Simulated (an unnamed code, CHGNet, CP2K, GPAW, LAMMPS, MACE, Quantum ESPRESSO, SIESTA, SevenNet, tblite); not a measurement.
**GPAW runs on glassy 67SiO2-13Li2O-10Na2O-10SrO (mol %) (113 atoms)**

Aim: run glassy 67SiO2-13Li2O-10Na2O-10SrO (mol %) (113 atoms) in GPAW and see how near its forces come to a plane-wave reference.

Method: the method is named at each step, in GPAW 26.7.0.

## Step 1: Set-up

The cell holds 113 atoms: 26 Si, 10 Li, 8 Na, 4 Sr and 65 O. Cell: a = 11.372 Å, b = 11.372 Å, c = 11.372 Å, α = 90.0°, β = 90.0°, γ = 90.0°. 113 atoms (26 Si, 10 Li, 8 Na, 4 Sr, 65 O) placed at random at 2.59 g/cm³, melted at 4000 K for 10 ps at fixed volume with the Morse and Coulomb pair potential with partial charges (Pedone, Malavasi, Menziani, Cormack and Segre, J. Phys. Chem. B 110, 11780 (2006)). Quenched from 4000 K to 300 K at 25 K/ps and fixed volume, held 10 ps at zero pressure.

The yardstick, on the same geometry:

```
method                                           : Kohn-Sham DFT, PBE, SSSP efficiency 1.3.0 pseudopotentials, plane waves (Quantum ESPRESSO 7.5); sssp-pbe-1.3.0-efficiency, cutoffs 60/480 Ry, Γ point
r.m.s. force component                           : 1.332 eV/Å
longest force                                    : 6.059 eV/Å
pressure                                         : 4.056 GPa
gap (highest filled to lowest empty level) : 2.883 eV
time                                             : 4.8 min on 4 MPI ranks of Arm Neoverse V2, shared host
CPU time                                         : 19 min
```

## Step 2: PBE, LCAO dzp, h 0.18 Å

Method: Kohn-Sham DFT, PBE, PAW, atomic orbitals (dzp).

run.py reads:

```python
import numpy as np
from ase.io import read
from gpaw import GPAW, FermiDirac
from ase.parallel import parprint as print

atoms = read("structure.xyz")
atoms.calc = GPAW(
    mode="lcao",
    basis="dzp",
    h=0.18,
    xc="PBE",
    kpts={"size": (1, 1, 1), "gamma": True},
    occupations=FermiDirac(0.05),
    maxiter=200,
    symmetry={"point_group": False},
    txt="gpaw.txt",
)
energy = atoms.get_potential_energy(force_consistent=True)
forces = atoms.get_forces()
print(f"energy {energy:.6f} eV")
print("forces (eV/A)")
for i, (a, f) in enumerate(zip(atoms, forces)):
    print(f"{i:4d} {a.symbol:2s} {f[0]:10.5f} {f[1]:10.5f} {f[2]:10.5f}")
print(f"Fermi level {atoms.calc.get_fermi_level():.4f} eV")
for k in range(len(atoms.calc.get_ibz_k_points())):
    for s in range(atoms.calc.get_number_of_spins()):
        e = atoms.calc.get_eigenvalues(kpt=k, spin=s)
        n = np.searchsorted(e, atoms.calc.get_fermi_level())
        print(f"k {k} spin {s} levels about the Fermi level:", np.round(e[max(n - 6, 0):n], 4).tolist(), "|", np.round(e[n:n + 6], 4).tolist())
```

structure.xyz reads:

```xyz
113
Lattice="11.37190 0.00000 0.00000 0.00000 11.37190 0.00000 0.00000 0.00000 11.37190" Properties=species:S:1:pos:R:3 pbc="T T T"
Si 5.08096 1.04383 9.74344
Si 9.58594 3.26578 0.03116
Si 11.14947 7.25084 4.94143
Si 6.97370 1.76321 0.82424
Si 0.08802 2.75268 2.32282
Si 1.89990 7.82421 7.39481
Si 5.94955 5.68356 4.62996
Si 3.14137 9.99863 2.48180
Si 9.11685 8.85553 8.09622
Si 6.15652 6.03825 0.30556
Si 6.38225 8.31627 9.58697
Si 4.92176 2.96113 5.62625
Si 5.03093 7.70685 6.70544
Si 2.44109 0.35594 11.21224
Si 11.34722 1.26353 6.44593
Si 8.76501 10.72109 2.20933
Si 7.49022 3.37950 7.54912
Si 9.54762 1.51246 8.86360
Si 1.64199 5.26553 3.47480
Si 2.07060 3.77149 6.29219
Si 9.12857 6.27422 1.06077
Si 5.29419 4.22023 9.56536
Si 9.46551 5.85858 7.05820
Si 0.71882 5.31784 8.68836
Si 4.04817 6.95483 2.43814
Si 9.22056 1.79881 4.19225
Li 0.31671 11.04610 3.89954
Li 6.81757 3.44284 3.27226
Li 9.32268 9.34042 10.89178
Li 10.57416 11.32061 11.17642
Li 10.28065 10.05390 5.62272
Li 0.08654 6.14299 11.19655
Li 9.28174 4.93029 3.82858
Li 7.30360 10.99185 9.19543
Li 0.46920 10.41166 8.14387
Li 5.49706 0.94808 3.31684
Na 3.74522 9.66441 9.42287
Na 5.94591 10.24585 1.06930
Na 3.13239 6.88910 10.46215
Na 8.46149 7.61633 3.89715
Na 3.51710 2.19955 2.63658
Na 1.01164 2.26619 9.85330
Na 0.76089 8.70246 10.36890
Na 6.04064 9.16348 3.98801
Sr 0.14943 8.38416 1.96143
Sr 3.00912 10.75190 5.64365
Sr 2.95112 4.37591 0.29271
Sr 6.61560 0.08825 6.23191
O 4.62427 1.47482 5.09916
O 9.93188 2.93998 3.26885
O 4.08729 5.17592 9.27879
O 1.89661 10.01421 3.43329
O 4.77233 2.67854 9.54716
O 0.82435 6.62436 3.82448
O 1.21224 2.36774 6.25693
O 3.71065 0.39790 10.19286
[... 53 atom lines left out ...]
O 3.44728 7.34773 6.71124
O 8.89226 7.36149 7.37627
O 4.87093 6.48676 1.07089
O 10.90429 1.28753 7.94600
```

Started as:

```console
$ OMP_NUM_THREADS=1 mpirun -np 2 gpaw python run.py > output.txt
```

The log of the run:

```text
energy -732.876000 eV
forces (eV/A)
   0 Si    0.76947    3.88325   -0.74816
   1 Si    0.70423   -0.12530    1.03401
   2 Si    2.15903   -1.92147    3.80237
   3 Si   -1.32533   -2.47657    1.77712
   4 Si   -1.66902   -0.04738    4.64998
   5 Si    1.54186   -5.70889   -2.40673
   6 Si   -1.96995   -0.31532    0.92553
   7 Si   -0.89709    0.23171   -0.77428
   8 Si   -1.68735   -0.62872   -3.25519
   9 Si    2.46872   -2.08952   -3.31103
  10 Si    0.84496   -1.12127   -0.89923
  11 Si   -0.87333    1.48603    0.82277
  12 Si   -0.81052    1.99867    1.26900
  13 Si   -0.02925    0.16066    3.42193
  14 Si    1.34140    2.45470   -3.41132
  15 Si    0.61332    3.53895    1.21382
  16 Si   -2.24834    3.17980    0.83918
  17 Si   -0.61772    1.88148   -0.57928
  18 Si   -1.23313   -0.47719    2.21877
  19 Si   -0.96469   -1.63447    0.35448
  20 Si    0.01431    0.42131   -2.86860
  21 Si   -0.73080   -0.59495   -0.54273
  22 Si   -0.61121    1.55217    0.20250
  23 Si    1.47060    1.00046    0.33652
[...]
105 O     1.52794   -0.48669    1.14879
 106 O     1.31841   -2.07662   -0.85964
 107 O    -0.16852    2.38726    0.69229
 108 O    -0.23532    1.20026   -1.83077
 109 O    -2.54355   -0.44754    0.02149
 110 O    -0.91401   -1.12659   -0.23583
 111 O    -3.60560    1.11772    1.31749
 112 O    -0.30629    0.34165    3.96524
Fermi level 4.8823 eV
k 0 spin 0 levels about the Fermi level: [2.5928, 2.711, 2.7642, 2.8375, 3.0116, 3.2154] | [6.0558, 7.0432, 7.1635, 7.2689, 7.5668, 7.6911]
```

gpaw.txt:

```text
Input parameters:
  mode=LCAO(),
  basis={'default': 'dzp'},
  h=0.18,
  kpts=MonkhorstPack(size=(1, 1, 1), gamma=True),
  maxiter=200,
  occupations=Occupations(name='fermi-dirac', width=0.05, fixmagmom=False),
  symmetry=Symmetry(point_group=False),
  xc=XC(name='PBE')
Unit cell  # Å
| periodic |         x |         y |         z |   lengths |    angles |
|----------|-----------|-----------|-----------|-----------|-----------|
|      yes | 11.371900 |  0.000000 |  0.000000 | 11.371900 | 90.000000 |
|      yes |  0.000000 | 11.371900 |  0.000000 | 11.371900 | 90.000000 |
|      yes |  0.000000 |  0.000000 | 11.371900 | 11.371900 | 90.000000 |
Number of symmetries: 1
Symmetry operations  # r_c * U_cc + t_c -> r_c
|   | kind |            matrix            |
|---|------|------------------------------|
| 0 |  E   |  1, 0, 0,  0, 1, 0,  0, 0, 1 |
BZ-sampling:
  Number of BZ points: 1
  Number of IBZ points: 1
  Monkhorst-Pack size: [1, 1, 1]
  Monkhorst-Pack shift: [0, 0, 0]
[... lines left out ...]
        l=0, rc=2.2969 Bohr: 2s-dz split-valence wave
        l=1, rc=2.8906 Bohr: 2p-dz split-valence wave
        l=2, rc=5.3906 Bohr: d-type Gaussian polarization
      Number of RI-basis functions 0
Reference energy: -721064.192295  # eV
eigensolver:
density mixing:
  MSR1-Mixer
occupation numbers:
  Fermi-Dirac:
    width: 0.0500  # eV
FastPoissonSolver using
    Stencil: 6*3+1=19 point O(h^6) finite-difference Laplacian
xc functional:
  name: PBE with 2 nearest neighbor stencil
interpolation: tri-quintic # 5. degree polynomial
convergence criteria:
- Maximum [total energy] change in last 3 cyles: 0.0005 eV / valence electron
- Maximum integral of absolute [dens]ity change: 0.0001 electrons / valence electron
- Maximum integral of absolute [eigenst]ate change: 4e-08 eV^2 / valence electron
maximum number of iterations: 200
SCF iterations
|iter     |      energy | eigst |  dens |
|---------|-------------|-------|-------|
|iter:   1| -800.385999 |      c|       |
|iter:   2| -782.662363 |      c| -0.81 |
|iter:   3| -732.167476 |      c| -0.86 |
|iter:   4| -732.690912 |      c| -1.45 |
|iter:   5| -733.029763 |      c| -1.74 |
|iter:   6| -732.883065 |      c| -2.13 |
|iter:   7| -732.876636c|      c| -2.86 |
|iter:   8| -732.876051c|      c| -3.22 |
|iter:   9| -732.876004c|      c| -3.75 |
|iter:  10| -732.876000c|      c| -4.21c|
Converged in 10 steps
Energy contributions relative to reference atoms: (reference = -721064.192295)
Energy contributions:
  Kinetic:         920.394686
  Coulomb:        -795.492403
  Zero:              8.195317
  External:          0.000000
  Xc:             -865.973601
  Entropy:          -0.000000
  Spinorbit:         0.000000
  ----------------------------
  Free energy:    -732.876000
  Extrapolated:   -732.876000
dipole moment: (-39.570224, -86.736390, -65.283343)  # |e|*Ang
Fermi level: 4.882
Eigenvalues  # (at kpt = [0.000, 0.000, 0.000])
| band index |      eig [eV] | occ [0-2] |
|------------|---------------|-----------|
|          0 |       -31.865 |     2.000 |
|        ... |               |           |
|        292 |         2.410 |     2.000 |
|        293 |         2.549 |     2.000 |
[...]
|        307 |         7.953 |     0.000 |
|        ... |               |           |
|        363 |        11.044 |     0.000 |
Gap: 2.840 eV
Transition (v -> c):
  (s=0, k=0, n=299, [0.00, 0.00, 0.00]) -> (s=0, k=0, n=300, [0.00, 0.00, 0.00])
No difference between direct/indirect transitions
```

Banners, paths, timers and routine set-up lines are dropped from the logs unmarked, and long logs keep their key lines alone; longer cuts are marked.

Against the reference:

| Property | Result |
| --- | --- |
| r.m.s. force component | 1.563 eV/Å |
| r.m.s. difference of force components | 328.7 meV/Å |
| longest difference of force vectors | 1245 meV/Å |
| force difference over r.m.s. force | 24.67 % |
| slope of forces against the reference's | 1.158 |
| correlation of force components | 0.9868 |
| gap (highest filled to lowest empty level) | 2.84 eV |
| gap difference | -0.0429 eV |

Length of the force difference by element (eV/Å):

| element | atoms | mean | most |
| --- | --- | --- | --- |
| Li | 10 | 0.14 | 0.22 |
| Na | 8 | 0.046 | 0.076 |
| O | 65 | 0.68 | 1.2 |
| Si | 26 | 0.24 | 0.51 |
| Sr | 4 | 0.079 | 0.14 |

Levels nearest the highest filled one (eV from it): -0.62, -0.50, -0.45, -0.38, -0.20, 0.00, 2.84, 3.83, 3.95, 4.05, 4.35, 4.48.

The surroundings of O70, which bears the longest force, nearest first, numbered as they follow in the input and with coordinates relative to it.

| atom | x | y | z | distance (Å) | Fx | Fy | Fz (eV/Å) |
| --- | --- | --- | --- | --- | --- | --- | --- |
| O70 | 0.00 | 0.00 | 0.00 | 0.00 | 0.45 | 6.91 | 2.27 |
| Si6 | -0.30 | -1.40 | -0.46 | 1.50 | 1.54 | -5.71 | -2.41 |
| Li35 | -1.73 | 1.19 | 0.29 | 2.12 | -0.36 | -0.33 | -0.07 |
| Na37 | 1.54 | 0.44 | 1.57 | 2.24 | 0.39 | -0.01 | -0.46 |
| O110 | 1.24 | -1.87 | -1.14 | 2.52 | -2.54 | -0.45 | 0.02 |
| O65 | -0.67 | -2.43 | 0.77 | 2.63 | 0.15 | 0.47 | 1.70 |
| O76 | -1.51 | -1.62 | -1.50 | 2.67 | -1.28 | -0.08 | -2.39 |
| Sr46 | 0.81 | 1.53 | -2.21 | 2.81 | -0.36 | -0.38 | -0.13 |
| Na43 | -1.44 | -0.52 | 2.51 | 2.94 | -0.11 | -0.20 | -0.60 |

Atoms are counted from 1 here, from 0 in the log.

Forces lie 25 % from the reference's.

The difference per atom is largest on O (0.68 eV/Å on average, against 0.24 on Si).

## Step 3: PBE, LCAO dzp, h 0.16 Å

Method: Kohn-Sham DFT, PBE, PAW, atomic orbitals (dzp).

run.py, as its differences from that of step 2:

```diff
@@ -9,3 +9,3 @@
     basis="dzp",
-    h=0.18,
+    h=0.16,
     xc="PBE",
```

structure.xyz is that of step 2.

The log of the run:

```text
energy -736.690734 eV
forces (eV/A)
   0 Si    0.77135    3.88269   -0.74272
   1 Si    0.70676   -0.12722    1.03917
   2 Si    2.15556   -1.91869    3.79880
   3 Si   -1.32590   -2.47025    1.77873
   4 Si   -1.66995   -0.05054    4.65828
   5 Si    1.53577   -5.70458   -2.40798
   6 Si   -1.97066   -0.31668    0.92769
   7 Si   -0.89374    0.23642   -0.77209
   8 Si   -1.68422   -0.62681   -3.25566
   9 Si    2.47003   -2.08897   -3.31025
  10 Si    0.84283   -1.11828   -0.89376
  11 Si   -0.86742    1.49019    0.82870
  12 Si   -0.81110    1.99704    1.26908
  13 Si   -0.03106    0.16151    3.42245
  14 Si    1.33859    2.45984   -3.41473
  15 Si    0.61596    3.53664    1.20878
  16 Si   -2.24792    3.18070    0.83257
  17 Si   -0.61622    1.87994   -0.57552
  18 Si   -1.23290   -0.47703    2.21388
  19 Si   -0.96400   -1.63347    0.35310
  20 Si    0.00991    0.42204   -2.86633
  21 Si   -0.73270   -0.59265   -0.54753
  22 Si   -0.61630    1.54549    0.20212
  23 Si    1.47684    1.00134    0.33571
[...]
105 O     1.48762   -0.52588    1.15642
 106 O     1.28750   -2.06124   -0.84096
 107 O    -0.14475    2.38553    0.64692
 108 O    -0.24262    1.18653   -1.80987
 109 O    -2.52645   -0.44701    0.00085
 110 O    -0.90519   -1.13287   -0.24412
 111 O    -3.64678    1.12693    1.28855
 112 O    -0.29543    0.36690    3.98756
Fermi level 4.8825 eV
k 0 spin 0 levels about the Fermi level: [2.5913, 2.7097, 2.7629, 2.8367, 3.0109, 3.2147] | [6.0568, 7.0429, 7.1634, 7.2687, 7.5661, 7.6909]
```

gpaw.txt:

```text
Input parameters:
  mode=LCAO(),
  basis={'default': 'dzp'},
  h=0.16,
  kpts=MonkhorstPack(size=(1, 1, 1), gamma=True),
  maxiter=200,
  occupations=Occupations(name='fermi-dirac', width=0.05, fixmagmom=False),
  symmetry=Symmetry(point_group=False),
  xc=XC(name='PBE')
Unit cell  # Å
| periodic |         x |         y |         z |   lengths |    angles |
[... lines left out ...]
  Fermi-Dirac:
[... lines left out ...]
convergence criteria:
- Maximum [total energy] change in last 3 cyles: 0.0005 eV / valence electron
[... lines left out ...]
Converged in 10 steps
[... lines left out ...]
  Coulomb:        -793.976245
  Zero:              1.126985
  External:          0.000000
  Xc:             -866.906519
  Entropy:          -0.000000
  Spinorbit:         0.000000
  ----------------------------
  Free energy:    -736.690734
  Extrapolated:   -736.690734
dipole moment: (-39.561609, -86.545533, -65.106574)  # |e|*Ang
Fermi level: 4.882
Eigenvalues  # (at kpt = [0.000, 0.000, 0.000])
| band index |      eig [eV] | occ [0-2] |
|------------|---------------|-----------|
|          0 |       -31.866 |     2.000 |
|        ... |               |           |
|        292 |         2.408 |     2.000 |
|        293 |         2.548 |     2.000 |
[...]
|        307 |         7.952 |     0.000 |
|        ... |               |           |
|        363 |        11.043 |     0.000 |
Gap: 2.842 eV
Transition (v -> c):
  (s=0, k=0, n=299, [0.00, 0.00, 0.00]) -> (s=0, k=0, n=300, [0.00, 0.00, 0.00])
No difference between direct/indirect transitions
```

Numbers from this run, and their distance from the reference:

```
r.m.s. force component                           : 1.563 eV/Å
r.m.s. difference of force components            : 326.9 meV/Å
longest difference of force vectors              : 1251 meV/Å
force difference over r.m.s. force               : 24.53 %
slope of forces against the reference's          : 1.158
correlation of force components                  : 0.9871
gap (highest filled to lowest empty level) : 2.842 eV
gap difference                                   : -0.0412 eV
energy less the same-level run's                 : -33.76 meV/atom
r.m.s. force difference from the same-level run  : 17.72 meV/Å
```

Against the first run (25 %), the force difference from the reference is 25 %: the change moves forces by 18 meV/Å r.m.s., so most of the difference comes from elsewhere.

The difference per atom is largest on O (0.68 eV/Å on average, against 0.24 on Si).

(Part 1 of 2 ends here.)

[Also dropped from logs without a mark: logging warnings of Python, and SIESTA's first energy breakdown and zero terms.]

[Logs are printed without paths, hosts, clocks, repeated set-up lines and the standing remarks that a program may print on its own settings, such as how far it seeks lower states.]

[Hosts, paths, dates, database ids (printed as entryN), source tags and the programs' standing remarks are cut or masked in the printed files.]
